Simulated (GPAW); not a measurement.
Planning a run of GPAW 26.7.0 on CaS (Oldhamite). The input:

```python
import json
import numpy as np
from gpaw.mpi import world
from gpaw.response.g0w0 import G0W0

gw = G0W0('full.gpw',
    filename='gw',
    kpts=[0, 5],
    bands=(6, 10),
    ecut=125,
    nbands=145,
    integrate_gamma='WS',
    ppa=True)
gw.calculate()
res = {mode: {k: v for k, v in r.items() if k != 'sigma_eskwn'}
       for mode, r in gw.all_results.items()}

if world.rank == 0:
    with open('result.json', 'w') as f:
        json.dump(res, f, default=lambda x: x.tolist())
```

The database entry behind the starting cell differs from later determinations by our own check (0.1 to 0.3 % short, probably kX units), so it need not match the best structure at ambient conditions.

```sh
mpirun -n 4 gpaw python run.py
```

The stored states that it reads are on a 4×4×4 mesh. Symmetry: Fm-3m, No. 225, cubic system. The conventional cell has a = 5.686 Å, b = 5.686 Å, c = 5.686 Å, α = 90.00°, β = 90.00°, γ = 90.00°. Nearest to Ca lie 6 S at 2.84 Å. Nearest to S lie 6 Ca at 2.84 Å. Farther neighbours and most contacts between anions are not listed.

**Question.** Estimate wall time and host memory on 4 MPI ranks of Arm Neoverse V1, shared host.

It took 24 s; on shared hardware allow 12 s to 49 s. Peak host memory was 1.0 GiB.

The screening grows as filled bands × empty bands × pairs of k points, times the square of the screening basis for the matrix.

[Paths, hosts, dates, memory and timing lines, banners, echoed tables and standing remarks are left out of the program output.]

[Logs are printed without paths, hosts, clocks, repeated set-up lines and the standing remarks that a program may print on its own settings, such as how far it seeks lower states.]

[Runs of the session that timed out or met a known fault of the program may be left out.]

[Hosts, paths, dates, database ids (printed as entryN), source tags and the programs' standing remarks are cut or masked in the printed files.]
